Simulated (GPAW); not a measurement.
# Monolayer ZrHBr: surface electronic structure, part 4 of 4

Aim: the bands that angle-resolved photoemission would see on monolayer ZrHBr, and the vacuum level.

GPAW 26.7.0; DFT, LDA, PAW datasets of GPAW, plane waves, scalar-relativistic.

So far, work function, upper face (eV): step 3 (relaxation) 3.75.

### 4. Layer-resolved bands, DOS and potential (continued)

States with weight above 0.08 nearest the zero at K of the zone, within the window kept, -7.9 to 2.3 eV (levels that the program groups as degenerate share a row):

| E (eV) | weight, total | weight, top | weight, middle |
| --- | --- | --- | --- |
| -6.51 | 2.00 | 0.59 | 0.81 |
| -6.39 | 1.00 | 0.49 | 0.03 |
| -6.34 | 1.00 | 0.49 | 0.01 |
| -5.79 | 2.00 | 0.86 | 0.27 |
| -4.82 | 2.00 | 0.70 | 0.60 |
| -1.85 | 1.00 | 0.14 | 0.72 |
| 0.31 | 1.00 | 0.37 | 0.25 |
| 0.56 | 1.00 | 0.37 | 0.27 |
| 2.16 | 2.00 | 0.70 | 0.60 |
| 2.17 | 1.00 | 0.34 | 0.33 |

States with weight above 0.08 nearest the zero at Γ of the zone, within the window kept, -7.9 to 2.3 eV (levels that the program groups as degenerate share a row):

```
E (eV)  weight, total  weight, top  weight, middle
 -7.11           1.00         0.37            0.26
 -5.02           1.00         0.37            0.25
 -4.05           1.00         0.31            0.39
 -3.62           2.00         0.97            0.07
 -3.57           2.00         0.98            0.04
 -0.83           1.00         0.35            0.30
  0.01           2.00         0.58            0.84
  0.50           2.00         0.69            0.62
  2.08           2.00         0.66            0.67
  2.21           1.00         0.32            0.37
```

States with weight above 0.08 nearest the zero at M of the zone, within the window kept, -7.9 to 2.3 eV (levels that the program groups as degenerate share a row):

| E (eV) | weight, total | weight, top | weight, middle |
| --- | --- | --- | --- |
| -6.25 | 1.00 | 0.36 | 0.29 |
| -6.17 | 1.00 | 0.28 | 0.44 |
| -5.04 | 1.00 | 0.30 | 0.41 |
| -4.78 | 1.00 | 0.36 | 0.28 |
| -4.40 | 1.00 | 0.48 | 0.03 |
| -4.34 | 1.00 | 0.49 | 0.02 |
| -1.72 | 1.00 | 0.25 | 0.50 |
| -0.84 | 1.00 | 0.38 | 0.25 |
| 0.87 | 1.00 | 0.19 | 0.62 |
| 2.01 | 1.00 | 0.37 | 0.25 |

The largest force component on a free atom is 0.022 eV/Å, so the atoms are at rest for these settings too.

### 5. Another try

In this try the input is made faulty on purpose, to show what that does.

This step: DFT, LDA, PAW datasets of GPAW, plane waves, scalar-relativistic; changed: PW cutoff = 60 (GPAW 26.7.0).

Contents of run.py:

```python
import json
import numpy as np
from ase import Atoms
from ase.parallel import paropen
from gpaw import GPAW, PW, FermiDirac, Mixer, MixerDif, setup_paths

atoms = Atoms(['Br', 'Zr', 'H', 'H', 'Zr', 'Br'],
              cell=[[3.450975, 0.0, 0.0], [-1.725488, 2.988632, 0.0], [0.0, 0.0, 21.775043]],
              scaled_positions=[[0.666667, 0.333333, 0.649051], [0.333334, 0.666666, 0.564815], [0.666667, 0.333333, 0.527016], [0.333333, 0.666667, 0.472984], [0.666666, 0.333334, 0.435185], [0.333333, 0.666667, 0.350949]],
              pbc=(True, True, True))
params = dict(mode=PW(60),
              xc='LDA',
              kpts={'size': (12, 12, 1), 'gamma': True},
              occupations=FermiDirac(0.05),
              nbands=-8,
              maxiter=50,
              txt='gs.txt',
              mixer=Mixer(0.05, 8, 80))
atoms.calc = calc = GPAW(**params)
atoms.get_potential_energy()
ef = calc.get_fermi_level()
nk, ns = len(calc.get_ibz_k_points()), calc.get_number_of_spins()
out = dict(free=atoms.get_potential_energy(force_consistent=True), ef=ef, nel=calc.get_number_of_electrons(), cell=atoms.cell[:], frac=atoms.get_scaled_positions(wrap=False),
           eig=[[calc.get_eigenvalues(k, s) for k in range(nk)] for s in range(ns)], forces=atoms.get_forces(apply_constraint=False))
out['v'] = calc.get_electrostatic_potential().mean(axis=(0, 1))
dos = calc.dos(shift_fermi_level=False)
e = ef + np.arange(-30, 12, 0.05)
out['e'], out['dos'] = e - ef, dos.raw_dos(e, width=0.15)
with paropen('out.json', 'w') as f:
    json.dump(out, f, default=lambda a: a.tolist())
```

Launch:

```console
$ OMP_NUM_THREADS=1 mpirun -n 4 gpaw python run.py > run.log
```

Numbers of over 12 decimals in the logs are rounded to 6 here.

The log of the run:

```text
__  _  _
 | _ |_)|_||  |
 |__||  | ||/\| - 26.7.0

units:  Angstrom and eV
cores:  4
OpenMP: True

Versions:

Paths:

Git-hashes:

OMP_NUM_THREADS: 1

Environment variables:
  GPAW_CPUPY:          False
  GPAW_DEBUG:          False
  GPAW_MPI_BACKEND:    cgpaw
  GPAW_MPI_OPTIONS:    None
  GPAW_NO_C_EXTENSION: False
  GPAW_NO_GPU_MPI:     False
  GPAW_TRACE:          False
  GPAW_USE_GPUS:       False

Input parameters:
  mode=PW(ecut=60.0),
  kpts=MonkhorstPack(size=(12, 12, 1), gamma=True),
  maxiter=50,
  mixer=Pulay(name='pulay', nmaxold=8, beta=0.05, weight=80, sigma=0.015, g_ss=None),
  nbands=-8,
  occupations=Occupations(name='fermi-dirac', width=0.05, fixmagmom=False),
  xc=XC(name='LDA')

Diagonalizing LCAO Hamiltonian
Converting LCAO to pw mode

           Br

        Zr

        H  H

           Zr

        Br

Atoms  # Å, Bohr magnetons
|   | symbol |         x |        y |         z |    initial magnetic moments |
|---|--------|-----------|----------|-----------|-----------------------------|
| 0 |     Br |  1.725489 | 0.996210 | 14.133113 | ( 0.0000,  0.0000,  0.0000) |
| 1 |     Zr |  0.000003 | 1.992419 | 12.298871 | ( 0.0000,  0.0000,  0.0000) |
| 2 |      H |  1.725489 | 0.996210 | 11.475796 | ( 0.0000,  0.0000,  0.0000) |
| 3 |      H | -0.000002 | 1.992422 | 10.299247 | ( 0.0000,  0.0000,  0.0000) |
| 4 |     Zr |  1.725484 | 0.996213 |  9.476172 | ( 0.0000,  0.0000,  0.0000) |
| 5 |     Br | -0.000002 | 1.992422 |  7.641930 | ( 0.0000,  0.0000,  0.0000) |

Unit cell  # Å
| periodic |         x |        y |         z |   lengths |     angles |
|----------|-----------|----------|-----------|-----------|------------|
|      yes |  3.450975 | 0.000000 |  0.000000 |  3.450975 |  90.000000 |
|      yes | -1.725488 | 2.988632 |  0.000000 |  3.450975 |  90.000000 |
|      yes |  0.000000 | 0.000000 | 21.775043 | 21.775043 | 120.000007 |

Number of symmetries: 2
Symmetry operations  # r_c * U_cc + t_c -> r_c
|   | kind |            matrix            |
|---|------|------------------------------|
| 0 |  E   |  1, 0, 0,  0, 1, 0,  0, 0, 1 |
| 1 |  i   | -1, 0, 0,  0,-1, 0,  0, 0,-1 |

BZ-sampling:
  Number of BZ points: 144
  Number of IBZ points: 74

  Monkhorst-Pack size: [12, 12, 1]
  Monkhorst-Pack shift: [0.041667, 0.041667, 0.0]

K-points  # in reciprocal-cell coordinates
|     |                                coordinates |     weight |
|-----|--------------------------------------------|------------|
|   0 | ( -0.00000000,  -0.00000000,   0.00000000) | 0.00694444 |
|   1 | ( -0.00000000,   0.08333333,   0.00000000) | 0.01388889 |
|   2 | ( -0.00000000,   0.16666667,   0.00000000) | 0.01388889 |
|   3 | ( -0.00000000,   0.25000000,   0.00000000) | 0.01388889 |
|   4 | ( -0.00000000,   0.33333333,   0.00000000) | 0.01388889 |
|   5 | ( -0.00000000,   0.41666667,   0.00000000) | 0.01388889 |
|   6 | ( -0.00000000,   0.50000000,   0.00000000) | 0.00694444 |
|   7 | (  0.08333333,  -0.41666667,   0.00000000) | 0.01388889 |
|   8 | (  0.08333333,  -0.33333333,   0.00000000) | 0.01388889 |
|   9 | (  0.08333333,  -0.25000000,   0.00000000) | 0.01388889 |
| ... |                                            |            |
|  73 | (  0.50000000,   0.50000000,   0.00000000) | 0.00694444 |

Plane wave coefficients: 250
Cutoff: 60.0 eV

Spin-components: 1 (collinear spins)
Bands:           28
Projectors:      28
Spin-degeneracy: 2
Datatype:        complex128

  Storage: CPU
  Wave functions: 7_658_112 bytes (1_914_528 per core)
  Projectors: 7_931_616 bytes (1_982_904 per core)

Parallelization:
  kpt:    4
  domain: 1
  band:   1

Density:
  Valence electrons: 40.0
  Components: 1
  Grid points: [ 7  7 40]
  Charge: 0.0  # |e|

Potential:
  Grid points: [ 7  7 40]

species:
  Br:
    name:    Bromine
    Z:       35.0
    valence: 7
    core:    28
    charge:  0.0  # [|e|]
    file:    Br.LDA.gz
    compensation charges:
      type: gauss
      rc: 0.35  # [Å]
      lmax: 2
    cutoffs:
      filter: 1.98  # [Å]
      core: 2.38  # [Å]
    projectors
    | kind |    occ | energy [eV] | rcut [Å] |
    |------|--------|-------------|----------|
    |   4s |  2.000 |     -20.306 |    1.111 |
    |   4p |  5.000 |      -8.003 |    1.111 |
    |    s |        |       6.906 |    1.111 |
    |    p |        |      19.208 |    1.111 |
    |    d |        |       0.000 |    1.111 |

    Using partial waves for Br as LCAO basis

  Zr:
    name:    Zirconium
    Z:       40.0
    valence: 12
    core:    28
    charge:  0.0  # [|e|]
    file:    Zr.LDA.gz
    compensation charges:
      type: gauss
      rc: 0.40  # [Å]
      lmax: 2
    cutoffs:
      filter: 2.39  # [Å]
      core: 1.59  # [Å]
    projectors
    | kind |    occ | energy [eV] | rcut [Å] |
    |------|--------|-------------|----------|
    |   4s |  2.000 |     -54.491 |    1.323 |
    |   5s |  2.000 |      -4.587 |    1.323 |
    |   4p |  6.000 |     -32.510 |    1.334 |
    |   5p |  0.000 |      -1.548 |    1.334 |
    |   4d |  2.000 |      -3.736 |    1.244 |
    |    d |        |      23.475 |    1.244 |

    Using partial waves for Zr as LCAO basis

  H:
    name:    Hydrogen
    Z:       1.0
    valence: 1
    core:    0
    charge:  0.0  # [|e|]
    file:    H.LDA.gz
    compensation charges:
      type: gauss
      rc: 0.15  # [Å]
      lmax: 2
    cutoffs:
      filter: 0.85  # [Å]
      core: 0.53  # [Å]
    projectors
    | kind |    occ | energy [eV] | rcut [Å] |
    |------|--------|-------------|----------|
    |   1s |  1.000 |      -6.353 |    0.476 |
    |    s |        |      20.858 |    0.476 |
    |    p |        |       0.000 |    0.476 |

    Using partial waves for H as LCAO basis

Reference energy: -337222.472084  # eV

eigensolver:
  PPCG
  Converge bands: occupied
  niter=2

density mixing:
  Pulay-Mixer
  Linear mixing parameters: 0.05
  Old densities: 8
  Fourier metric: weight=80, sigma=0.015

occupation numbers:
  Fermi-Dirac:
    width: 0.0500  # eV

poisson solver:
  ecut: 480.0  # eV

xc functional:
  name: None

Initialization done in: 1.653 s

convergence criteria:
- Maximum [total energy] change in last 3 cyles: 0.0005 eV / valence electron
- Maximum integral of absolute [dens]ity change: 0.0001 electrons / valence electron
- Maximum integral of absolute [eigenst]ate change: 4e-08 eV^2 / valence electron
maximum number of iterations: 50

SCF iterations
|iter     |     time |      energy | eigst |  dens |
|---------|----------|-------------|-------|-------|
|iter:   1|       0s |   68.553981 | -0.62 |       |
|iter:   2|       1s |   72.897562 | -2.60 | -0.57 |
|iter:   3|       1s |  102.201298 | -1.14 | -0.60 |
|iter:   4|       1s |  104.801770 | -1.85 | -1.10 |
|iter:   5|       1s |  104.860306 | -3.47 | -1.47 |
|iter:   6|       2s |  104.964013 | -3.07 | -1.51 |
|iter:   7|       2s |  104.964387 | -5.45 | -1.84 |
|iter:   8|       2s |  104.974261c| -4.29 | -1.85 |
|iter:   9|       3s |  104.974356c| -5.90 | -2.63 |
|iter:  10|       3s |  104.974722c| -5.49 | -2.72 |
|iter:  11|       3s |  104.974733c| -7.01 | -3.46 |
|iter:  12|       4s |  104.974730c| -7.25 | -3.55 |
|iter:  13|       4s |  104.974734c| -8.12c| -4.33c|

Converged in 13 steps
SCF loop duration: 4.067 s (0.313 s/step)
Energy contributions relative to reference atoms: (reference = -337222.472084)

Energy contributions:
  Kinetic:       -1291.810672
  Coulomb:        1321.013370
  Zero:             16.343173
  External:          0.000000
  Xc:               59.436984
  Entropy:          -0.016242
  Spinorbit:         0.000000
  ----------------------------
  Free energy:     104.966613
  Extrapolated:    104.974734

dipole moment: (-0.000002, -0.000004, -0.000028)  # |e|*Ang

Fermi level: 1.697
Eigenvalues  # (at kpt = [-0.000, -0.000, 0.000])
| band index |      eig [eV] | occ [0-2] |
|------------|---------------|-----------|
|          0 |       -63.986 |     2.000 |
|        ... |               |           |
|         11 |        -6.947 |     2.000 |
|         12 |        -4.389 |     2.000 |
|         13 |        -2.838 |     2.000 |
|         14 |        -2.184 |     2.000 |
|         15 |        -2.183 |     2.000 |
|         16 |        -2.166 |     2.000 |
|         17 |        -2.164 |     2.000 |
|         18 |         1.136 |     2.000 |
|         19 |         2.199 |     0.000 |
|         20 |         2.199 |     0.000 |
|         21 |         2.363 |     0.000 |
|         22 |         2.588 |     0.000 |
|         23 |         2.589 |     0.000 |
|         24 |         3.214 |     0.000 |
|         25 |         4.546 |     0.000 |
|         26 |         4.547 |     0.000 |
|         27 |         5.303 |     0.000 |

No gap
No difference between direct/indirect transitions

Forces  # eV/Ang
|        x |        y |        z |
|----------|----------|----------|
| -0.00058 |  0.00033 | -1.29795 |  # Br   0
|  0.00153 | -0.00089 |  2.81658 |  # Zr   1
|  0.00020 | -0.00011 | -0.78980 |  # H    2
| -0.00020 |  0.00011 |  0.78980 |  # H    3
| -0.00153 |  0.00089 | -2.81658 |  # Zr   4
|  0.00058 | -0.00033 |  1.29795 |  # Br   5

Force computation time: 0.040  # s
```

It took 8 s on 4 MPI ranks of Intel Xeon Platinum 8488C (Sapphire Rapids), shared host; 31 s of CPU time.

The run finished. A setting was moved off its sound value on purpose, so it serves as a test and not as the result.

The fault put into the input: a cutoff far too low (PW cutoff = 60).

Side by side:

```csv
quantity,this run,sound run,difference
free energy (eV),104.97,-33.198,138
Fermi energy (eV),1.6970,1.3082,0.389
"work function, upper face (eV)",5.8635,3.7519,2.11
"work function, lower face (eV)",5.8635,3.7519,2.11
DOS at the Fermi level (states/eV/cell),1.923,2.093,-0.170
```

The free energy changes sign: 105 eV against -33.2 eV.

### 6. Summary of results

- work function: 3.75 eV

The Fermi level of monolayer ZrHBr lies 3.75 eV below the vacuum. The structure comes from a computed Materials Project entry, not from a measurement. The in-plane lattice is the parent's, not this functional's own. Small or evenly spaced maxima in the DOS and spectra can be ripples of the k-mesh.

[Logs are printed without paths, hosts, clocks, repeated set-up lines and the standing remarks that a program may print on its own settings, such as how far it seeks lower states.]

[Hosts, paths, dates, database ids (printed as entryN), source tags and the programs' standing remarks are cut or masked in the printed files.]

[Maps of the electrostatic potential energy from the unnamed code leave out the sawtooth potential of an applied field or a dipole correction, so their vacuum need not be flat; work functions include it.]
